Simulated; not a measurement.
# From PBEsol to G0W0: MoS2 (layered bulk) (P6_3/mmc)

Aim: the quasiparticle gap of MoS2 (layered bulk) (P6_3/mmc), starting from PBEsol.

Main program and level: unnamed code; PBEsol, then G0W0 on it, plane waves, PAW.

**What was measured.**

- Gap 1.87 eV: direct gap at K (A transition); photoreflectance; 295 K; bulk crystal (commercial Bridgman-grown bulk crystal) (“Photoacoustic and modulated reflectance studies of indirect and direct band gap in van der Waals crystals”, 2017, pmc:5684221).

- Gap 1.32 eV: optical gap from UV-Vis absorption; UV-Vis absorption, Tauc plot; powder (hydrothermal flower-like powder) (“Highly Selective NH3 Sensor Based on MoS2/WS2 Heterojunction”, 2023, pmc:10305116).

- Gap 1.3 eV: indirect gap emission from PL; photoluminescence, 532 nm excitation; 300 K; bulk crystal (natural single crystal) (“Multiwavelength excitation Raman Scattering Analysis of bulk and 2 dimensional MoS2: Vibrational properties of atomically thin MoS2 layers”, 2015, arxiv:1506.03228).

Most raw output is cut from this account.

In doubt: masses and optical values from hybrid runs of this build are listed as unsure (in some of the runs), which bears on the screening that GW takes from such a start.

### 1. Starting point

It takes space group P6_3/mmc (No. 194, hexagonal). The conventional cell has a = 3.185 Å, b = 3.185 Å, c = 12.480 Å, α = 90.00°, β = 90.00°, γ = 120.00°. Nearest to Mo lie 6 S at 2.42 Å. Nearest to S lie 3 Mo at 2.42 Å. Farther neighbours and most contacts between anions are not listed.

The start is a generated structure, not a measured one.

The logs state that the PAW files were generated under PBE.

### 2. Relaxation

The structure is relaxed first.

This step: DFT, PBEsol-D3(BJ), plane waves, PAW; PAW set soft_1.

The input, input.yaml:

```yaml
crystal:
  lattice:
    - [3.185, 0.0, 0.0]
    - [-1.5925, 2.7582909111, 0.0]
    - [0.0, 0.0, 12.4800000017]
  atoms:
    - { symbol: Mo, position: [0.3333333333, 0.6666666667, 0.25] }
    - { symbol: S, position: [0.6666666667, 0.3333333333, 0.3758012821] }
    - { symbol: S, position: [0.6666666667, 0.3333333333, 0.1241987179] }
    - { symbol: Mo, position: [0.6666666667, 0.3333333333, 0.75] }
    - { symbol: S, position: [0.3333333333, 0.6666666667, 0.8758012821] }
    - { symbol: S, position: [0.3333333333, 0.6666666667, 0.6241987179] }
kpoints:
  mp_grid: { grid: [9, 9, 2] }
hamiltonian:
  xc: pbesol
  dispersion: d3bj
  pseudopotentials: { kind: paw, paw: { folder: soft_1 }, xc_functional: pbe }
scf:
  occupations: { method: fermi_dirac, width: 0.02 }
relax:
  f_tol: 0.01
  max_steps: 100
  cell: {}
```

Command:

```sh
dft run input.yaml --threads 3 --pin off --max-ram 92160MiB --backend cuda --events-out ev --progress --plain --runs-dir out --devices 1 --max-vram 13GiB
```

Elapsed: 8.2 s, on 1 × NVIDIA H100 80GB HBM3 (shared by 6 runs) with 3 threads of AMD EPYC 7R13 (Zen 3), shared host; peak memory 0.99 GiB.

Step by step:

| step | energy less that of the first step (eV) | largest force component (eV/Å) | pressure (GPa) | volume (Å³) |
| --- | --- | --- | --- | --- |
| 1 | 0.0000 | 0.4661 | -8.06 | 109.64 |
| 2 | -0.1237 | 0.1693 | 4.00 | 94.86 |
| 3 | -0.2328 | 0.0630 | -0.76 | 99.04 |
| 4 | -0.2352 | 0.0373 | 0.01 | 97.54 |
| 5 | -0.2362 | 0.0152 | 0.08 | 98.04 |
| 6 | -0.2362 | 0.0007 | 0.00 | 98.04 |
| 7* | -0.2342 | 0.0010 | 0.00 | 98.04 |

Relaxation steps marked * repeat the geometry before them on a plane-wave basis chosen anew for their cell, so energy and pressure can jump there.

Forces are held to the 24 operations that the run works with; a distortion that breaks them can't arise in this run.

| conventional cell, symmetrised | before | after | change |
| --- | --- | --- | --- |
| a (Å) | 3.185 | 3.109 | -2.4 % |
| b (Å) | 3.185 | 3.109 | -2.4 % |
| c (Å) | 12.480 | 11.711 | -6.2 % |
| volume (Å³/atom) | 18.27 | 16.34 | -10.6 % |

The atoms that moved most (Å, as changes of fractional coordinates times the final cell):

| atom | dx | dy | dz | length |
| --- | --- | --- | --- | --- |
| S6 | 0.000 | 0.000 | -0.090 | 0.090 |
| S3 | 0.000 | 0.000 | -0.090 | 0.090 |
| S2 | 0.000 | 0.000 | 0.090 | 0.090 |
| S5 | 0.000 | 0.000 | 0.090 | 0.090 |

The relaxed structure:

```xyz
6
Lattice="3.1091 0.0000 0.0000 -1.5545 2.6925 0.0000 0.0000 0.0000 11.7112" Properties=species:S:1:pos:R:3 pbc="T T T"
Mo    0.0000    1.7950    2.9278
S     1.5545    0.8975    4.4911
S     1.5545    0.8975    1.3645
Mo    1.5545    0.8975    8.7834
S     0.0000    1.7950   10.3466
S     0.0000    1.7950    7.2201
```

The program's warnings for this run: band table not solved further.

### 3. Bands along the symmetry lines

Levels along a band path and on the mesh show where this functional puts the band edges.

This step: DFT, PBEsol, plane waves, PAW; PAW set soft_1.

The input, input.yaml:

```yaml
crystal:
  lattice:
    - [3.1090582659, 0.0, 0.0]
    - [-1.5545291329, 2.6925234401, 0.0]
    - [0.0, 0.0, 11.7111663891]
  atoms:
    - { symbol: Mo, position: [0.3333333333, 0.6666666667, 0.25] }
    - { symbol: S, position: [0.6666666667, 0.3333333333, 0.3834849812] }
    - { symbol: S, position: [0.6666666667, 0.3333333333, 0.1165150188] }
    - { symbol: Mo, position: [0.6666666667, 0.3333333333, 0.75] }
    - { symbol: S, position: [0.3333333333, 0.6666666667, 0.8834849812] }
    - { symbol: S, position: [0.3333333333, 0.6666666667, 0.6165150188] }
kpoints:
  mp_grid: { grid: [12, 12, 2] }
  band_path:
    path:
      - [[0.0, 0.0, 0.0], [0.5, 0.0, 0.0], [0.33333333, 0.33333333, 0.0], [0.0, 0.0, 0.0], [0.0, 0.0, 0.5], [0.5, 0.0, 0.5], [0.33333333, 0.33333333, 0.5], [0.0, 0.0, 0.5]]
      - [[0.5, 0.0, 0.5], [0.5, 0.0, 0.0]]
      - [[0.33333333, 0.33333333, 0.5], [0.33333333, 0.33333333, 0.0]]
    npoints: 10
hamiltonian:
  xc: pbesol
  pseudopotentials: { kind: paw, paw: { folder: soft_1 }, xc_functional: pbe }
scf:
  occupations: { method: fermi_dirac, width: 0.02 }
  n_extra_bands: 6
output:
  eigenvalues: true
  forces: true
  stress: true
  write_density: true
  write_potential: true
  elf: true
  volumetric_format: npy
```

Run time: 7.2 s. Hardware: 1 × NVIDIA H100 80GB HBM3 (shared by 6 runs) with 3 threads; peak memory 0.97 GiB.

Numbers from this step:

```
pressure             : 4.085 GPa
filled bands         : 26
gap                  : 0.5451 eV
valence top at       : Γ
conduction bottom at : k = (0.167, 0.167, 0.000)
least direct gap     : 1.793 eV
```

Over mesh and path the gap is 0.545 eV, from k = Γ to k = (0.167, 0.167, 0.000). The least direct gap found is 1.793 eV, at k = (0.333, 0.333, 0.000). The pressure in this cell is 4 GPa; the cell is kept.

The electronic bands at the labelled points (eV, zero at the top of the highest nominally filled band):

| point | band 23 | band 24 | band 25 | band 26 | band 27 | band 28 | band 29 | band 30 |
| --- | --- | --- | --- | --- | --- | --- | --- | --- |
| Γ | -2.26 | -1.60 | -0.96 | 0.00 | 2.03 | 2.03 | 2.08 | 2.08 |
| halfway | -2.52 | -1.86 | -1.72 | -1.65 | 1.01 | 1.42 | 1.81 | 1.98 |
| M | -1.93 | -1.73 | -1.55 | -1.52 | 1.60 | 1.68 | 1.90 | 2.35 |
| halfway | -3.06 | -2.44 | -1.38 | -1.05 | 1.40 | 1.59 | 1.97 | 2.23 |
| K | -2.80 | -2.80 | -1.05 | -0.75 | 1.04 | 1.04 | 1.28 | 2.77 |
| halfway | -1.94 | -1.81 | -1.73 | -1.71 | 0.55 | 1.61 | 1.62 | 1.64 |
| Γ | -2.26 | -1.60 | -0.96 | 0.00 | 2.03 | 2.03 | 2.08 | 2.08 |
| halfway | -2.27 | -2.12 | -0.62 | -0.06 | 2.03 | 2.03 | 2.05 | 2.05 |
| A | -2.31 | -2.31 | -0.26 | -0.26 | 2.03 | 2.03 | 2.03 | 2.03 |
| halfway | -2.35 | -2.35 | -1.65 | -1.65 | 1.45 | 1.45 | 1.59 | 1.59 |
| L | -1.74 | -1.74 | -1.60 | -1.60 | 1.63 | 1.63 | 2.15 | 2.15 |
| halfway | -2.87 | -2.87 | -1.20 | -1.20 | 1.50 | 1.50 | 2.23 | 2.23 |
| H | -3.17 | -3.17 | -0.93 | -0.93 | 1.05 | 1.05 | 1.99 | 1.99 |
| halfway | -1.99 | -1.99 | -1.71 | -1.71 | 1.00 | 1.00 | 1.78 | 1.78 |
| A | -2.31 | -2.31 | -0.26 | -0.26 | 2.03 | 2.03 | 2.03 | 2.03 |
| jump to L | -1.74 | -1.74 | -1.60 | -1.60 | 1.63 | 1.63 | 2.15 | 2.15 |
| halfway | -1.88 | -1.69 | -1.61 | -1.54 | 1.61 | 1.66 | 1.98 | 2.30 |
| M | -1.93 | -1.73 | -1.55 | -1.52 | 1.60 | 1.68 | 1.90 | 2.35 |
| jump to H | -3.17 | -3.17 | -0.93 | -0.93 | 1.05 | 1.05 | 1.99 | 1.99 |
| halfway | -2.94 | -2.94 | -1.02 | -0.81 | 1.05 | 1.05 | 1.48 | 2.57 |
| K | -2.80 | -2.80 | -1.05 | -0.75 | 1.04 | 1.04 | 1.28 | 2.77 |

Valence density in the ac plane at fractional y = 0.333, with atoms of S and Mo within 0.2 Å of it. It is the smooth field of the valence electrons, not physical close to the nuclei.

Ten steps, logarithmic in the rise over the least value, from '0' (0.1 e/Å³) to '9' (6.8 e/Å³), each cell a mean:
```
1111111000000000
3333332210000112
4444443322222223
4444444334444333
4333334567888764
4332345789999986
4333335689999875
4344344456666544
4444444333333333
3444443221111123
2233222100000011
0000000001111000
1000001233444322
3111123455665554
4222234565435555
4322334555555655
4344444444554444
4555544333333333
4455544333333333
4333334455555554
4322334565445655
3211234555545554
2100113445555543
0000001122332211
```
Columns run along a (3.1 Å), rows up along c (11.7 Å). Atoms in or near the plane, at fractional coordinates: S at (0.67, 0.38), S at (0.67, 0.12), Mo at (0.67, 0.75).

ELF in the ac plane at fractional y = 0.333, with atoms of S and Mo within 0.2 Å of it. It is the smooth field of the valence electrons, not physical close to the nuclei.

Ten even steps from '0' (0.04) to '9' (0.91), each cell a mean:
```
2344421000000001
6788765310000124
7888876532111246
6777765322222234
2345432346666532
2122213677556774
1233212577667753
4566543234554322
7788776432111246
7888876421001236
5677753200000013
0122110011222100
2000013689999864
6300258998778998
7411368862001588
6311257885334788
2111123566666654
2333321122222211
1222222233444332
4211135777667776
7421368873002688
7411368974223688
5100147899999997
0000001356777542
```
Columns run along a (3.1 Å), rows up along c (11.7 Å). Atoms in or near the plane, at fractional coordinates: S at (0.67, 0.38), S at (0.67, 0.12), Mo at (0.67, 0.75).

### 4. The quasiparticle correction

G0W0 replaces the xc potential by a self-energy built once from the orbitals of the start. Levels are corrected in the window of bands that the input names, at points of the mesh.

This step: G0W0 on PBEsol, plane waves, PAW; PAW set soft_1.

input.yaml, the sections that differ from step 3:

```yaml
kpoints:
  mp_grid: { grid: [9, 9, 2] }
scf:
  occupations: { method: fixed }
gw:
  n_empty_bands: 408
  ecut_chi: 150.0
  qp_bands: [v2, c2]
  qp_kpoints: band_edges
  screening: { model: contour_deformation }
# crystal, hamiltonian: as in step 3
# output: removed
```

It took 87 s on 1 × NVIDIA H100 80GB HBM3 (shared by 6 runs) with 3 threads; peak memory 2.1 GiB.

Numbers from this step:

```yaml
bands_summed: 434
rpa_eps_infinity_on_this_mesh_eigenvalues: 8.595, 15.49, 15.49
plane_waves_in_the_screening_matrix: 401
q_points_in_the_mesh: 162
g0w0_gap_over_the_corrected_points: 1.035 eV
k_of_the_valence_top: 0, 0, 0
k_of_the_conduction_bottom: 0.1111, 0.2222, 0
starting_gap_on_the_mesh: 0.6432 eV
z_at_the_valence_top: 0.7475
z_at_the_conduction_bottom: 0.7563
least_direct_g0w0_gap_over_the_corrected_points: 2.197 eV
```

Over 16 of 24 irreducible mesh points the G0W0 gap is 1.035 eV, from k = Γ to k = (0.111, 0.222, 0.000). The PBEsol gap of this run on the mesh is 0.643 eV. The two states that bound the G0W0 gap lie that far apart at the start, so the correction of the gap is 1.035 − 0.643 = +0.392 eV. The start of this run differs from the step before in mesh (12×12×2 and 9×9×2).

Labels follow the order of the start: v1 is the top filled band, c1 the lowest empty one; levels that stay degenerate share a row, the window can cut a multiplet, doubted levels are not marked in this list, bands outside the window were not corrected, and the list may be a part of the corrected levels. Levels before and after the correction, in eV, zero at the valence-band top of each column:

|  | conduction bottom | valence top |
| --- | --- | --- |
| Kohn-Sham | 0.64 | 0.00 |
| G0W0 | 1.04 | 0.00 |

|  | level | occupation | energy (eV) |
| --- | --- | --- | --- |
| Kohn-Sham | Γ v2 | 2 | -0.963 |
| Kohn-Sham | Γ v1 | 2 | 0.000 |
| Kohn-Sham | Γ c1-c2 | 0 | 2.034 |
| Kohn-Sham | (0.111 0.222 0) v2 | 2 | -1.795 |
| Kohn-Sham | (0.111 0.222 0) v1 | 2 | -1.713 |
| Kohn-Sham | (0.111 0.222 0) c1 | 0 | 0.643 |
| Kohn-Sham | (0.111 0.222 0) c2 | 0 | 1.580 |
| G0W0 | Γ v2 | 2 | -1.340 |
| G0W0 | Γ v1 | 2 | 0.000 |
| G0W0 | Γ c1-c2 | 0 | 2.434 |
| G0W0 | (0.111 0.222 0) v2 | 2 | -1.795 |
| G0W0 | (0.111 0.222 0) v1 | 2 | -1.683 |
| G0W0 | (0.111 0.222 0) c1 | 0 | 1.035 |
| G0W0 | (0.111 0.222 0) c2 | 0 | 2.058 |

The parts of the quasiparticle energy for the two states that bound the G0W0 gap, in eV on the run's own scale (QP = start + Σx + Σc − Vxc, with Σc at the quasiparticle energy):

| edge | k | band | start | Σx | Σc | Vxc | Z | QP |
| --- | --- | --- | --- | --- | --- | --- | --- | --- |
| valence top | Γ | 26 | 12.488 | −19.717 | 0.323 | −19.338 | 0.748 | 12.433 |
| conduction bottom | (0.111, 0.222, 0.000) | 27 | 13.131 | −13.691 | −3.916 | −17.944 | 0.756 | 13.468 |

### 5. Spin-orbit coupling in PBEsol

This run has two-component orbitals with spin-orbit coupling.

This step: DFT, PBEsol with spin-orbit coupling, plane waves, PAW; PAW set soft_1.

input.yaml, as its differences from that of step 4:

```diff
@@ -13,13 +13,25 @@
 kpoints:
-  mp_grid: { grid: [9, 9, 2] }
+  mp_grid: { grid: [12, 12, 2] }
+  band_path:
+    path:
+      - [0.0, 0.0, 0.0]
+      - [0.5, 0.0, 0.0]
+      - [0.33333333, 0.33333333, 0.0]
+      - [0.0, 0.0, 0.5]
+      - [0.5, 0.0, 0.5]
+      - [0.33333333, 0.33333333, 0.5]
+      - [0.1666666667, 0.1666666667, 0.0]
+    npoints: 1
 hamiltonian:
   xc: pbesol
-  pseudopotentials: { kind: paw, paw: { folder: soft_1 }, xc_functional: pbe }
+  pseudopotentials: { kind: paw_fr, paw: { folder: soft_1 }, xc_functional: pbe }
 scf:
-  occupations: { method: fixed }
-gw:
-  n_empty_bands: 408
-  ecut_chi: 150.0
-  qp_bands: [v2, c2]
-  qp_kpoints: band_edges
-  screening: { model: contour_deformation }
+  occupations: { method: fermi_dirac, width: 0.02 }
+  n_extra_bands: 12
+magnetization:
+  noncollinear: true
+  spin_orbit: true
+output:
+  eigenvalues: true
+  forces: true
+  stress: true
```

Wall time 8.8 s (1 × NVIDIA H100 80GB HBM3 (shared by 6 runs) with 3 threads); peak memory 0.96 GiB.

This step gave:

| Property | Result |
| --- | --- |
| pressure | 4.087 GPa |
| gap | 0.5406 eV |
| valence top at | Γ |
| conduction bottom at | k = (0.167, 0.167, 0.000) |
| least direct gap | 1.764 eV |

Over mesh and listed points the gap is 0.541 eV, from k = Γ to k = (0.167, 0.167, 0.000). The least direct gap found is 1.764 eV, at k = (0.333, 0.333, 0.000). The pressure in this cell is 4 GPa; the cell is kept. PBEsol+SOC against PBEsol: 0.541 − 0.545 = −0.004 eV, with the same mesh, set of files (read in its fully relativistic form for the spin-orbit run) and cutoff, and both edges at the same k points. The spin-orbit run sees mesh and listed points alone, so its gap is an upper bound: the coupling can move an edge off these points, and the change over the zone, its sign included where it is small, is not known.

### 6. Side by side

Each gap is the least one over the points named; times are wall times on shared hosts, not benchmarks. A G0W0 time includes the run's own self-consistent start. Runs with listed points see these and the mesh alone, so an edge that moves elsewhere is missed. Rows marked * are further runs, not shown as steps, whose inputs differ from the G0W0 step on the same start in the columns given; solver thresholds can differ too.

| level | mesh | files, cutoff | bands summed, screening | points | gap (eV) | valence top | conduction bottom | least direct gap (eV) | time |
| --- | --- | --- | --- | --- | --- | --- | --- | --- | --- |
| PBEsol | 12×12×2 | soft_1 PAW, 420 eV | - | mesh and path | 0.545 | Γ | (0.167, 0.167, 0.000) | 1.793 | 7.2 s |
| PBEsol+SOC | 12×12×2 | soft_1 PAW, 420 eV | - | mesh and listed points | 0.541 | Γ | (0.167, 0.167, 0.000) | 1.764 | 8.8 s |
| G0W0@PBEsol* | 9×9×2 | soft_1 PAW, 420 eV | 129, 60 eV | 16 of 24 irreducible mesh points | 0.937 | Γ | (0.111, 0.222, 0.000) | 2.211 | 33 s |
| G0W0@PBEsol | 9×9×2 | soft_1 PAW, 420 eV | 434, 150 eV | 16 of 24 irreducible mesh points | 1.035 | Γ | (0.111, 0.222, 0.000) | 2.197 | 87 s |

Computed less measured, in eV, for the reports listed at the start; nothing is added to the computed values:

| row | computed (eV) | 1.87 eV (2017) | 1.32 eV (2023) | 1.3 eV (2015) |
| --- | --- | --- | --- | --- |
| PBEsol, gap | 0.545 | −1.325 | −0.775 | −0.755 |
| PBEsol+SOC, gap | 0.541 | −1.329 | −0.779 | −0.759 |
| G0W0@PBEsol, gap | 1.035 | −0.835 | −0.285 | −0.265 |
| G0W0@PBEsol, least direct gap | 2.197 | +0.327 | +0.877 | +0.897 |

### 7. Outcome

```
PBEsol gap over mesh and path                         : 0.545 eV, from k = Γ to k = (0.167, 0.167, 0.000)
G0W0@PBEsol gap over 16 of 24 irreducible mesh points : 1.035 eV, from k = Γ to k = (0.111, 0.222, 0.000)
PBEsol+SOC gap over mesh and listed points            : 0.541 eV
GW settings                                           : 9×9×2 mesh, 408 empty bands, screening to 150 eV, PAW set soft_1 files
known limits                                          : finite bands, screening cutoff and k mesh; no spin-orbit coupling in G0W0
```

In words: Over 16 of 24 irreducible mesh points the G0W0 gap is 1.035 eV, from k = Γ to k = (0.111, 0.222, 0.000). The PBEsol gap of this run on the mesh is 0.643 eV. The two states that bound the G0W0 gap lie that far apart at the start, so the correction of the gap is 1.035 − 0.643 = +0.392 eV. The valence state moves by 12.433 − 12.488 = −0.055 eV and the conduction state by 13.468 − 13.131 = +0.337 eV, on the run's own scale; with 129 bands the edge states move by +0.509 and +0.803 eV, so the split between the edges depends on the bands and cutoff. Over mesh and path, PBEsol puts the conduction bottom at k = (0.167, 0.167, 0.000), where no G0W0 correction was computed. The G0W0 gap over the whole zone is therefore not known from this run; at its settings it can only be equal to or under the 1.035 eV found, and no correction is carried over from another point. For the start itself the gap is 0.545 eV over mesh and path and 0.643 eV on the mesh of the G0W0 run, in runs that differ in mesh (12×12×2 and 9×9×2). From 129 bands and 60 eV to 434 bands and 150 eV the gap moves by 1.035 − 0.937 = +0.098 eV; bands and screening cutoff rise together, so their parts are not told apart. Two runs can't test a law of convergence, so the limit is not known. G0W0 on other starts in this series, not shown as steps and not all at these settings: 1.181 eV on HSE06 (9×9×2, soft_1 PAW, 216 bands, 90 eV). PBEsol+SOC against PBEsol: 0.541 − 0.545 = −0.004 eV, with the same mesh, set of files (read in its fully relativistic form for the spin-orbit run) and cutoff, and both edges at the same k points. The spin-orbit run sees mesh and listed points alone, so its gap is an upper bound: the coupling can move an edge off these points, and the change over the zone, its sign included where it is small, is not known. What spin-orbit coupling does to the G0W0 levels was not computed, so no sum with the G0W0 gap is formed. Against experiment, G0W0@PBEsol at 1.035 eV lies −0.835 eV from 1.87 eV (2017), −0.285 eV from 1.32 eV (2023) and −0.265 eV from 1.3 eV (2015). The reports themselves run from 1.3 eV to 1.87 eV. The differences hold parts that these runs do not separate: finite bands, cutoffs and mesh, points of the zone that were not corrected, the start of G0W0, spin-orbit coupling missing from it, static nuclei, no electron-hole attraction, a cell that is not a measured one, and what each experiment reads as the gap. How much each gives is not known from the steps shown. The G0W0 runs are scalar-relativistic. No pair of G0W0 runs that differ in the mesh alone is shown (9×9×2 is a supercell whose nearest images lie 23 Å apart), so the error from the mesh is not known here. G0W0 is shown with one set of atomic data (soft_1 PAW), so the error from the files is not known here.

[Paths, hosts, dates, memory and timing lines, banners, echoed tables and standing remarks are left out of the program output.]

[Logs are printed without paths, hosts, clocks, repeated set-up lines and the standing remarks that a program may print on its own settings, such as how far it seeks lower states.]

[Runs of the session that timed out or met a known fault of the program may be left out.]

[Cells called generated may have been cut or substituted from an entry of the Crystallography Open Database or the Materials Project.]

[Hosts, paths, dates, database ids (printed as entryN), source tags and the programs' standing remarks are cut or masked in the printed files.]

[Where an RPA ε∞ is given, it is that of the G0W0 mesh and is not shown converged in it. Names of k-points follow the symmetry that the program found, which can be lower than the space group named. Band edges on a path are those of the sampled points; other points can move an edge, and change direct to indirect where valleys lie close.]

[Hybrid gaps are those of their k-mesh and are not shown converged in it.]
